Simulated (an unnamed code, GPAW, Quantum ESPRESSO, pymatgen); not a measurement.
**MnSi (Brownleeite): is the PBE cell converged?**

A determination of MnSi (Brownleeite) (doi:10.1017/S0885715600017504, 1991; from the Crystallography Open Database) has the symmetry P2_13 by its coordinates and, in the standard setting, a = 4.5559 Å; the temperature isn't stated. Of 2 other database entries left by a screen for date, conditions and known doubts (one for each paper, copies merged, outliers from papers on other subjects dropped), 2 agree within 0.3 % on the edges; their volumes differ by -0.5 to +0.1 %. An edge of 4.5598 Å at 298 K is reported in arxiv:cond-mat/0702460. The calculations give a static lattice, without the thermal and zero-point expansion that the measured cell holds, so a cell somewhat smaller than measured can be the better one. Before PBE is judged against this, how far do numerical settings and the program move its result?

Main program and level: unnamed code; plane-wave DFT, scalar-relativistic, without spin-orbit coupling; levels PBE, program as each step says.

## 1. Starting point

The structure is cubic, space group P2_13 (No. 198). The conventional cell has a = 4.556 Å, b = 4.556 Å, c = 4.556 Å, α = 90.00°, β = 90.00°, γ = 90.00°. Mn has 7 Si at 2.30 to 2.52 Å nearest. Nearest to Si lie 7 Mn at 2.30 to 2.52 Å. Farther neighbours are not listed.

## 2. PBE, the base run

The work starts with PBE at the base settings of this series. The cutoff is 420 eV.

File input.yaml:

```yaml
crystal:
  lattice:
    - [4.5559, 0.0, 0.0]
    - [0.0, 4.5559, 0.0]
    - [0.0, 0.0, 4.5559]
  atoms:
    - { symbol: Mn, position: [0.1395, 0.1395, 0.1395], spin: 4.0 }
    - { symbol: Mn, position: [0.3605, 0.8605, 0.6395], spin: 4.0 }
    - { symbol: Mn, position: [0.6395, 0.3605, 0.8605], spin: 4.0 }
    - { symbol: Mn, position: [0.8605, 0.6395, 0.3605], spin: 4.0 }
    - { symbol: Si, position: [0.8474, 0.8474, 0.8474] }
    - { symbol: Si, position: [0.6526, 0.1526, 0.3474] }
    - { symbol: Si, position: [0.3474, 0.6526, 0.1526] }
    - { symbol: Si, position: [0.1526, 0.3474, 0.6526] }
magnetization:
  spin_polarized: true
kpoints:
  mp_grid: { grid: [7, 7, 7] }
scf:
  occupations: { method: fermi_dirac, width: 0.05 }
hamiltonian:
  xc: pbe
  pseudopotentials: { kind: paw, paw: { folder: soft_1 } }
relax:
  f_tol: 0.01
  max_steps: 60
  cell: { stress_tol: 0.02 }
output:
  forces: true
  stress: true
  write_density: true
  write_potential: true
  elf: true
  volumetric_format: npy
```

On the command line:

```sh
$ dft run input.yaml --threads 4 --pin off --max-ram 16384MiB --backend cpu --events-out ev --progress --plain --runs-dir out
```

Numbers of over 12 decimals in the logs are rounded to 6 here.

What it wrote:

```text
Engine: dft, aarch64-unknown-linux-gnu
Pseudopotentials: kind: paw
Pseudopotential: Mn, paw, valence charge 15, recommended cutoff 420 eV (normal), soft_1/Mn.paw
Pseudopotential: Si, paw, valence charge 4, recommended cutoff 420 eV (normal), soft_1/Si.paw
Functional definition: PBE
  parameter kappa = 0.804
  parameter beta = 0.066725
  exchange = pbe_x(kappa = kappa, mu = beta*pi^2/3)
  correlation = pbe_c(beta = beta)
Crystal: 8 atoms, lattice volume = 94.563 Å³
Basis set: ecut = 420 eV, 1839 PW (Γ), exchange–correlation on 64×64×64 points (8 copies of the dense FFT grid, shifted against one another)
Bands: 56, of which v1, the nominal top of the filled ones, is band 38 counted from 1 (37 counted from 0)
Symmetry: 12 space group operations
Space group: P213 (ITA 198), of the structure as read, at distance tolerance 4.6e-5 Å
Magnetic group: BNS 198.9 (UNI 1511), of the structure as read, at distance tolerance 4.6e-5 Å
k-points: 24 of 343 (time reversal used)
Non-local potential: Mn, projectors of the file, l = 0: 3, l = 1: 2, l = 2: 3, l = 3: 1
Non-local potential: Si, projectors of the file, l = 0: 2, l = 1: 2, l = 2: 1
PAW form: soft (Blöchl's): semilocal exchange-correlation on the pseudo side does not see the compensation charge
PAW one-centre angular grid: Mn, 590 points (default); XC on 64 Gauss nodes
PAW one-centre angular grid: Si, 110 points (default); XC on 64 Gauss nodes
Initial density: superposition of atomic densities (chi_scale 0.1, normalization cell)
Starting moments: Σ|m| = 16 μB on 4 of 8 sites
Initial wavefunctions: pseudopotential atomic-orbital guess
Functional: x = pbe(κ = 0.804, μ = 0.219515), c = pbe(β = 0.066725)
SCF iter   1: F=—  HF=-18135.209485 eV  |F-HF|=—  |Δ(HF+E_count)|=         —  Δρ=9.66e-2 (↑9.66e-2 ↓5.02e-2)  dr2=3.43e0  dr2_m=4.22e0  M=10.130 μB ∫|m|=12.232 μB  β_m=0.30  ethr=3.10e-3  ⟨swp⟩=7.2  Hψ=11000  notcnv=0  defer=6
Mixer restart at iter 1: flushing history
preconditioner: auto → Kerker (q_TF=auto, 2.631 Å⁻¹)  [metal: Δε(μ)=0.021 eV  Ē_g=8.599 eV  σ=0.050 eV  W_gap=0.10  n_scr=26 (ndim 8)  ℏωp=25.3 eV  f_vac=0.000  D(μ)=2.91/eV (n_scr^D=18)]
spin=Collinear: Kerker preconditioning applied to the charge; magnetization (m = ρ↑ − ρ↓) channel mixes plain (no charge-response kernel on spin).
SCF iter   2: F=—  HF=-18135.395919 eV  |F-HF|=—  |Δ(HF+E_count)|=   1.86e-1  Δρ=5.42e-2 (↑5.42e-2 ↓5.23e-2)  dr2=6.89e-1  dr2_m=2.27e0  M=9.810 μB ∫|m|=11.983 μB  β_m=0.53  ethr=3.10e-3  ⟨swp⟩=2.5  Hψ=4429  notcnv=0  defer=264
SCF iter   3: F=—  HF=-18139.876508 eV  |F-HF|=—  |Δ(HF+E_count)|=    4.48e0  Δρ=4.26e-2 (↑3.42e-2 ↓4.26e-2)  dr2=5.83e-1  dr2_m=1.22e0  M=8.646 μB ∫|m|=10.843 μB  β_m=0.50  ethr=9.07e-4  ⟨swp⟩=2.2  Hψ=4118  notcnv=0  defer=264
SCF iter   4: F=—  HF=-18141.703998 eV  |F-HF|=—  |Δ(HF+E_count)|=    1.83e0  Δρ=2.15e-2 (↑1.46e-2 ↓2.15e-2)  dr2=2.59e-1  dr2_m=2.65e-1  M=7.930 μB ∫|m|=9.630 μB  β_m=0.85  ethr=7.67e-4  ⟨swp⟩=2.4  Hψ=4503  notcnv=0  defer=270
SCF iter   5: F=—  HF=-18142.996392 eV  |F-HF|=—  |Δ(HF+E_count)|=         —  Δρ=8.33e-2 (↑8.33e-2 ↓6.42e-2)  dr2=2.89e-1  dr2_m=4.63e0  M=4.000 μB ∫|m|=5.003 μB  β_m=1.00  ethr=3.41e-4  ⟨swp⟩=3.0  Hψ=4755  notcnv=0  defer=284
Mixer restart at iter 5: flushing history
SCF iter   6: F=—  HF=-18142.289444 eV  |F-HF|=—  |Δ(HF+E_count)|=   7.07e-1  Δρ=7.98e-3 (↑4.22e-3 ↓7.98e-3)  dr2=5.81e-2  dr2_m=5.11e-3  M=4.031 μB ∫|m|=4.814 μB  β_m=0.85  ethr=6.58e-5  ⟨swp⟩=2.5  Hψ=5847  notcnv=0  defer=324
SCF iter   7: F=—  HF=-18142.286046 eV  |F-HF|=—  |Δ(HF+E_count)|=   3.40e-3  Δρ=1.33e-2 (↑1.33e-2 ↓5.41e-3)  dr2=2.62e-1  dr2_m=1.37e-2  M=3.954 μB ∫|m|=4.638 μB  β_m=0.51  ethr=6.58e-5  ⟨swp⟩=2.8  Hψ=5305  notcnv=0  defer=323  recentre
SCF iter   8: F=—  HF=-18142.228974 eV  |F-HF|=—  |Δ(HF+E_count)|=   5.71e-2  Δρ=2.84e-3 (↑1.90e-3 ↓2.84e-3)  dr2=3.32e-3  dr2_m=3.44e-3  M=3.992 μB ∫|m|=4.714 μB  β_m=0.82  ethr=6.58e-5  ⟨swp⟩=2.0  Hψ=5353  notcnv=0  defer=329
SCF iter   9: F=—  HF=-18142.224555 eV  |F-HF|=—  |Δ(HF+E_count)|=   4.42e-3  Δρ=1.30e-3 (↑1.30e-3 ↓7.43e-4)  dr2=3.21e-3  dr2_m=7.24e-5  M=3.977 μB ∫|m|=4.652 μB  β_m=0.91  ethr=4.36e-6  ⟨swp⟩=2.0  Hψ=4621  notcnv=0  defer=329
SCF iter  10: F=—  HF=-18142.225089 eV  |F-HF|=—  |Δ(HF+E_count)|=   5.35e-4  Δρ=3.24e-4 (↑3.24e-4 ↓2.23e-4)  dr2=8.70e-6  dr2_m=6.29e-5  M=3.975 μB ∫|m|=4.652 μB  β_m=0.95  ethr=4.23e-6  ⟨swp⟩=2.0  Hψ=3541  notcnv=0  defer=329
SCF iter  11: F=—  HF=-18142.225076 eV  |F-HF|=—  |Δ(HF+E_count)|=   1.35e-5  Δρ=6.18e-5 (↑5.61e-5 ↓6.18e-5)  dr2=6.45e-6  dr2_m=3.30e-8  M=3.974 μB ∫|m|=4.648 μB  β_m=0.98  ethr=1.14e-8  ⟨swp⟩=2.0  Hψ=4528  notcnv=0  defer=329
SCF iter  12: F=—  HF=-18142.225083 eV  |F-HF|=—  |Δ(HF+E_count)|=   7.25e-6  Δρ=1.12e-5 (↑1.12e-5 ↓3.93e-6)  dr2=1.64e-7  dr2_m=2.90e-8  M=3.975 μB ∫|m|=4.648 μB  β_m=0.96  ethr=8.49e-9  ⟨swp⟩=3.0  Hψ=5300  notcnv=0  defer=329
SCF iter  13: F=—  HF=-18142.225083 eV  |F-HF|=—  |Δ(HF+E_count)|=   2.19e-8  Δρ=1.45e-6 (↑1.25e-6 ↓1.45e-6)  dr2=6.54e-9  dr2_m=1.08e-10  M=3.975 μB ∫|m|=4.648 μB  β_m=0.96  ethr=2.15e-10  ⟨swp⟩=2.5  Hψ=3429  notcnv=0  defer=329
SCF iter  14: F=-18142.225083 eV  HF=-18142.225083 eV  |F-HF|=3.27e-10  |Δ(HF+E_count)|=  2.22e-10  Δρ=3.38e-7 (↑2.60e-7 ↓3.38e-7)  dr2=3.60e-10  dr2_m=3.90e-12  M=3.975 μB ∫|m|=4.648 μB  ethr=8.61e-12  ⟨swp⟩=4.8  Hψ=12115  notcnv=0
SCF 1 converged in 14 iterations: F = -18142.225083 eV  dr2 = 3.60e-10
  greatest PAW one-centre occupation: 1.000 electrons in one spin orbital (limit 2), on the Mn atom at site 2 (counted from 0), in its partial waves of l = 1
relax step   1: F+E_penalty+E_count = -18142.22508283 eV  Δ(F+E_penalty+E_count) = +0.000e0 eV  max|allowed force component| = 2.419e-1 eV/Å  Δτ_max = 0.0000 Å  P = -5.601 GPa  Ω = 94.563 Å³  (14 SCF iters, dr2 threshold 1.00e-7 eV, accepted)
[...]
relax step   2: F+E_penalty+E_count = -18142.28635860 eV  Δ(F+E_penalty+E_count) = -6.128e-2 eV  max|allowed force component| = 1.187e-1 eV/Å  Δτ_max = 0.0118 Å  P = -1.951 GPa  Ω = 92.957 Å³  energy of the carried Pulay correction = +2.233e-3 eV  (8 SCF iters, dr2 threshold 8.00e-7 eV, accepted)
[...]
relax step   3: F+E_penalty+E_count = -18142.29933184 eV  Δ(F+E_penalty+E_count) = -1.297e-2 eV  max|allowed force component| = 7.601e-3 eV/Å  Δτ_max = 0.0130 Å  P = +0.206 GPa  Ω = 92.168 Å³  energy of the carried Pulay correction = +3.342e-3 eV  (8 SCF iters, dr2 threshold 8.00e-7 eV, accepted)
[...]
relax step   4: F+E_penalty+E_count = -18142.29928958 eV  Δ(F+E_penalty+E_count) = +4.226e-5 eV  max|allowed force component| = 1.330e-3 eV/Å  Δτ_max = 0.0007 Å  P = +0.007 GPa  Ω = 92.247 Å³  energy of the carried Pulay correction = +3.231e-3 eV  (7 SCF iters, dr2 threshold 1.06e-7 eV, accepted)
[...]
relax step   5: F+E_penalty+E_count = -18142.29620520 eV  Δ(F+E_penalty+E_count) = +3.084e-3 eV  max|allowed force component| = 1.256e-3 eV/Å  Δτ_max = 0.0000 Å  P = -0.000 GPa  Ω = 92.247 Å³  stress off target by 5.00e-4 GPa  SCF on the basis re-selected at this cell (its energy is not comparable with the rows above)  (10 SCF iters)
basis re-selected at this cell: Δ(F+E_penalty+E_count) = +3.084e-3 eV, ΔP = -0.007 GPa vs the last step (what re-selecting the basis moved, of the pressure what is left beyond the Pulay correction that the steps carried, after the strain that the cell walked since its last selection, with what the two solves' SCF thresholds leave and, on support functions, any second-order correction that the steps lacked; it is no m [...]
an SCF from ferrimagnetic starting moments (4.00, -4.00, 4.00, 4.00, 0.00, 0.00, 0.00, 0.00 Bohr magnetons, atom by atom) was not made, so that it is not known whether that order lies lower: the deck asks for what bars it, or types moments that do (magnetization.spin_polarized, in the input reference, names some of the keys), or the run goes by scf.lower_state_search: light, the default, which as a rule tries one only behind a close that has lost an order of both signs, or on which an open d or half-filled 4f shell of a PAW file has lost a moment that was set nearer to Hund's than to what is left; [rest of the remark cut]
SCF converged after 10 iterations
Magnetization: 3.9205 μB (39.9602 up, 36.0398 down)
Absolute magnetization: 4.5264 μB (∫|ρ↑−ρ↓|, with the PAW one-centre terms)
Spin contamination: 0.0670 ħ² per cell (⟨S²⟩ above its minimum at these occupations)
Per-site moments (μB) at R_I (Å): [(0.987145, 0.940333), (0.987145, 0.940333), (0.987145, 0.940333), (0.987145, 0.940333), (-0.038041, 0.940333), (-0.038041, 0.940333), (-0.038041, 0.940333), (-0.038041, 0.940333)]
Free energy (F): -18142.296205 eV
Harris-Foulkes:  -18142.296205 eV  (|F-HF|=0.00e0)
Internal energy: -18142.257969 eV  (E = F + TS)
E sigma→0 (E₀):  -18142.277087 eV
Entropy (-TS):   -0.038236 eV (-4.780 meV/atom)
Fermi energy:    16.002187 eV
--- Per-component energies (eV) ---
  E_band       = -724.786005
  E_kinetic    = 1470.698191
  E_local      = -9442.122719  (includes V_loc(G=0)·N_el)
  E_nonlocal   = 1911.880687
  E_hartree    = 3755.076713
  E_xc         = -677.903948
  E_vxc        = -770.368396  (∫ρ·V_xc dr)
  E_paw        = -7353.182160  (= ΣΔE_a)
  E_vpaw       = -1405.027634  (= ΣTr[D̂ρ^β])
  E_aug_tail   = 0.000543  (compensation charges beyond the density's cutoff)
  E_ewald      = -7806.705276
  E_smearing   = -0.038236  (= −TS)
  E_closure    = -0.000000  (closes the sum)
  Σ components = -18142.296205   (vs F -18142.296205, Δ=0.00e0)
--- Forces (eV/Å), atoms counted from 1 ---
  atom   1  Mn    -0.00125649    -0.00125649    -0.00125649
  atom   2  Mn     0.00125649     0.00125649    -0.00125649
  atom   3  Mn    -0.00125649     0.00125649     0.00125649
  atom   4  Mn     0.00125649    -0.00125649     0.00125649
  atom   5  Si     0.00102478     0.00102478     0.00102478
  atom   6  Si    -0.00102478    -0.00102478     0.00102478
  atom   7  Si     0.00102478    -0.00102478    -0.00102478
  atom   8  Si    -0.00102478     0.00102478    -0.00102478
  max |Σ_I F_I| component: 6.44e-17 eV/Å
--- Stress (GPa, compression-positive) ---
       -0.000500       0.000000      -0.000000
        0.000000      -0.000500       0.000000
       -0.000000       0.000000      -0.000500
  P = ⅓ Tr σ = -0.0005 GPa (-0.005 kbar)
--- Band table (eV; the first three rows and the last of 48) ---
  k-point 0 ↑: bands = [... 34 lower, 14.0545, 15.6106, 15.6106, 15.6106, 15.6769, 15.6769, 16.7664, 16.7664, ... 14 higher]
  k-point 1 ↑: bands = [... 34 lower, 14.2814, 15.4205, 15.4331, 15.6385, 15.6817, 15.8722, 16.5322, 16.7149, ... 14 higher]
  k-point 2 ↑: bands = [... 34 lower, 14.3779, 15.0744, 15.3471, 15.5293, 15.7111, 15.9779, 16.3363, 16.5683, ... 14 higher]
  k-point 23 ↓: bands = [... 34 lower, 16.0115, 16.0790, 16.1594, 16.1653, 16.2576, 16.2683, 17.1630, 17.1872, ... 14 higher]
--- Relaxed structure (4 steps of the walk, 4 accepted, 1 SCFs on fresh bases) ---
  F+E_penalty+E_count = -18142.29620520 eV   max|allowed force component| = 1.256e-3 eV/Å   (the final SCF, on the basis selected at the relaxed cell)
  cell:  # Å, volume = 92.2472 Å³
    - [4.518398, 0, 0]
    - [0, 4.518398, 0]
    - [0, 0, 4.518398]
  atoms:
    - { symbol: Mn, position: [0.136449, 0.136449, 0.136449] }
    - { symbol: Mn, position: [0.363551, 0.863551, 0.636449] }
    - { symbol: Mn, position: [0.636449, 0.363551, 0.863551] }
    - { symbol: Mn, position: [0.863551, 0.636449, 0.363551] }
    - { symbol: Si, position: [0.845167, 0.845167, 0.845167] }
    - { symbol: Si, position: [0.654833, 0.154833, 0.345167] }
    - { symbol: Si, position: [0.345167, 0.654833, 0.154833] }
    - { symbol: Si, position: [0.154833, 0.345167, 0.654833] }
```

Run time: 46 s. Hardware: 4 threads of Arm Neoverse V1, shared host; peak memory 0.52 GiB.

Step by step:

| step | energy less that of the first step (eV) | largest force component (eV/Å) | pressure (GPa) | volume (Å³) |
| --- | --- | --- | --- | --- |
| 1 | 0.0000 | 0.2419 | -5.60 | 94.56 |
| 2 | -0.0613 | 0.1187 | -1.95 | 92.96 |
| 3 | -0.0742 | 0.0076 | 0.21 | 92.17 |
| 4 | -0.0742 | 0.0013 | 0.01 | 92.25 |
| 5* | -0.0711 | 0.0013 | 0.00 | 92.25 |

Relaxation steps marked * repeat the geometry before them on a plane-wave basis chosen anew for their cell, so energy and pressure can jump there.

The run keeps the 12 symmetry operations that it works with, so distortions that break them were not tested.

| conventional cell, symmetrised | before | after | change |
| --- | --- | --- | --- |
| a (Å) | 4.556 | 4.518 | -0.8 % |
| b (Å) | 4.556 | 4.518 | -0.8 % |
| c (Å) | 4.556 | 4.518 | -0.8 % |
| volume (Å³/atom) | 11.82 | 11.53 | -2.4 % |

The atoms that moved most (Å, as changes of fractional coordinates times the final cell):

| atom | dx | dy | dz | length |
| --- | --- | --- | --- | --- |
| Mn2 | 0.014 | 0.014 | -0.014 | 0.024 |
| Mn3 | -0.014 | 0.014 | 0.014 | 0.024 |
| Mn4 | 0.014 | -0.014 | 0.014 | 0.024 |
| Mn1 | -0.014 | -0.014 | -0.014 | 0.024 |
| Si5 | -0.010 | -0.010 | -0.010 | 0.017 |
| Si6 | 0.010 | 0.010 | -0.010 | 0.017 |
| Si7 | -0.010 | 0.010 | 0.010 | 0.017 |
| Si8 | 0.010 | -0.010 | 0.010 | 0.017 |

Final coordinates:

```
Mn Si
1.0
     4.51840    0.00000    0.00000
     0.00000    4.51840    0.00000
     0.00000    0.00000    4.51840
Mn Si
4 4
Cartesian
  0.6165 0.6165 0.6165
  1.6427 3.9019 2.8757
  2.8757 1.6427 3.9019
  3.9019 2.8757 1.6427
  3.8188 3.8188 3.8188
  2.9588 0.6996 1.5596
  1.5596 2.9588 0.6996
  0.6996 1.5596 2.9588
```

Conventional cell: a = 4.5184 Å (-0.82 %); volume 11.531 Å³ an atom; total moment 3.92 μB a primitive cell.

PBE: volume error -2.4 %.

## 3. PBE, k-mesh 4×4×4

This run takes the base input with another k-mesh, to see whether the cell has converged in Brillouin-zone sampling.

Edit input.yaml of step 2 so:

```diff
@@ -17,3 +17,3 @@
 kpoints:
-  mp_grid: { grid: [7, 7, 7] }
+  mp_grid: { grid: [4, 4, 4] }
 scf:
@@ -30,5 +30 @@
   stress: true
-  write_density: true
-  write_potential: true
-  elf: true
-  volumetric_format: npy
```

What it wrote:

```text
[...]
Crystal: 8 atoms, lattice volume = 94.563 Å³
Basis set: ecut = 420 eV, 1839 PW (Γ), exchange–correlation on 64×64×64 points (8 copies of the dense FFT grid, shifted against one another)
Bands: 56, of which v1, the nominal top of the filled ones, is band 38 counted from 1 (37 counted from 0)
Symmetry: 12 space group operations
[...]
- { symbol: Mn, position: [0.363536, 0.863536, 0.636464] }
    - { symbol: Mn, position: [0.636464, 0.363536, 0.863536] }
    - { symbol: Mn, position: [0.863536, 0.636464, 0.363536] }
    - { symbol: Si, position: [0.845295, 0.845295, 0.845295] }
    - { symbol: Si, position: [0.654705, 0.154705, 0.345295] }
    - { symbol: Si, position: [0.345295, 0.654705, 0.154705] }
    - { symbol: Si, position: [0.154705, 0.345295, 0.654705] }
[key lines of the parts left out:]
SCF converged after 10 iterations
Magnetization: 3.9691 μB (39.9846 up, 36.0154 down)
Free energy (F): -18142.299527 eV
Fermi energy:    16.044985 eV
P = ⅓ Tr σ = 0.0004 GPa (0.004 kbar)
```

Wall time 17 s (4 threads); peak memory 0.43 GiB; 65 s of CPU time.

Conventional cell: a = 4.5188 Å (-0.81 %); volume 11.534 Å³ an atom; total moment 3.97 μB a primitive cell.

PBE, k-mesh 4×4×4: volume error -2.4 %, against -2.4 % for PBE; the edges move by 0.01 % at most.

## 4. PBE, cutoff 600 eV

This run takes the base input with another plane-wave cutoff. Stress converges more slowly with the basis than energy does, so cells feel a low cutoff first.

Edit input.yaml of step 3 so:

```diff
@@ -17,3 +17,3 @@
 kpoints:
-  mp_grid: { grid: [4, 4, 4] }
+  mp_grid: { grid: [7, 7, 7] }
 scf:
@@ -30 +30,3 @@
   stress: true
+basis:
+  ecutwfc: 600
```

What it wrote:

```text
[...]
Crystal: 8 atoms, lattice volume = 94.563 Å³
Basis set: ecut = 600 eV, 3119 PW (Γ), exchange–correlation on 80×80×80 points (8 copies of the dense FFT grid, shifted against one another)
Bands: 56, of which v1, the nominal top of the filled ones, is band 38 counted from 1 (37 counted from 0)
Symmetry: 12 space group operations
[...]
- { symbol: Mn, position: [0.363540, 0.863540, 0.636460] }
    - { symbol: Mn, position: [0.636460, 0.363540, 0.863540] }
    - { symbol: Mn, position: [0.863540, 0.636460, 0.363540] }
    - { symbol: Si, position: [0.845169, 0.845169, 0.845169] }
    - { symbol: Si, position: [0.654831, 0.154831, 0.345169] }
    - { symbol: Si, position: [0.345169, 0.654831, 0.154831] }
    - { symbol: Si, position: [0.154831, 0.345169, 0.654831] }
[key lines of the parts left out:]
SCF converged after 7 iterations
Magnetization: 3.9211 μB (39.9606 up, 36.0394 down)
Free energy (F): -18142.325635 eV
Fermi energy:    16.004811 eV
P = ⅓ Tr σ = 0.0067 GPa (0.067 kbar)
```

The job ended after 69 s (4 threads; peak memory 0.67 GiB; 4.5 min of CPU time).

Conventional cell: a = 4.5180 Å (-0.83 %); volume 11.528 Å³ an atom; total moment 3.92 μB a primitive cell.

PBE, cutoff 600 eV: volume error -2.5 %, against -2.4 % for PBE; the edges move by 0.01 % at most.

## 5. PBE, k-mesh 9×9×9

This run takes the base input with another k-mesh, to see whether the cell has converged in Brillouin-zone sampling.

Edit input.yaml of step 4 so:

```diff
@@ -17,3 +17,3 @@
 kpoints:
-  mp_grid: { grid: [7, 7, 7] }
+  mp_grid: { grid: [9, 9, 9] }
 scf:
@@ -30,3 +30 @@
   stress: true
-basis:
-  ecutwfc: 600
```

What it wrote:

```text
[...]
Crystal: 8 atoms, lattice volume = 94.563 Å³
Basis set: ecut = 420 eV, 1839 PW (Γ), exchange–correlation on 64×64×64 points (8 copies of the dense FFT grid, shifted against one another)
Bands: 56, of which v1, the nominal top of the filled ones, is band 38 counted from 1 (37 counted from 0)
Symmetry: 12 space group operations
[...]
- { symbol: Mn, position: [0.363566, 0.863566, 0.636434] }
    - { symbol: Mn, position: [0.636434, 0.363566, 0.863566] }
    - { symbol: Mn, position: [0.863566, 0.636434, 0.363566] }
    - { symbol: Si, position: [0.845150, 0.845150, 0.845150] }
    - { symbol: Si, position: [0.654850, 0.154850, 0.345150] }
    - { symbol: Si, position: [0.345150, 0.654850, 0.154850] }
    - { symbol: Si, position: [0.154850, 0.345150, 0.654850] }
[key lines of the parts left out:]
SCF converged after 10 iterations
Magnetization: 3.8846 μB (39.9423 up, 36.0577 down)
Free energy (F): -18142.296484 eV
Fermi energy:    15.989629 eV
P = ⅓ Tr σ = 0.0023 GPa (0.023 kbar)
```

Run time: 80 s. Hardware: 4 threads; peak memory 0.65 GiB.

Conventional cell: a = 4.5181 Å (-0.83 %); volume 11.528 Å³ an atom; total moment 3.88 μB a primitive cell.

PBE, k-mesh 9×9×9: volume error -2.5 %, against -2.4 % for PBE; the edges move by 0.01 % at most.

(Continued in part 2 of 2.)

[Logs are printed without paths, hosts, clocks, repeated set-up lines and the standing remarks that a program may print on its own settings, such as how far it seeks lower states.]

[Hosts, paths, dates, database ids (printed as entryN), source tags and the programs' standing remarks are cut or masked in the printed files.]

[Quantum ESPRESSO's closing line is left out.]

[This study's Quantum ESPRESSO runs used version 7.5.]
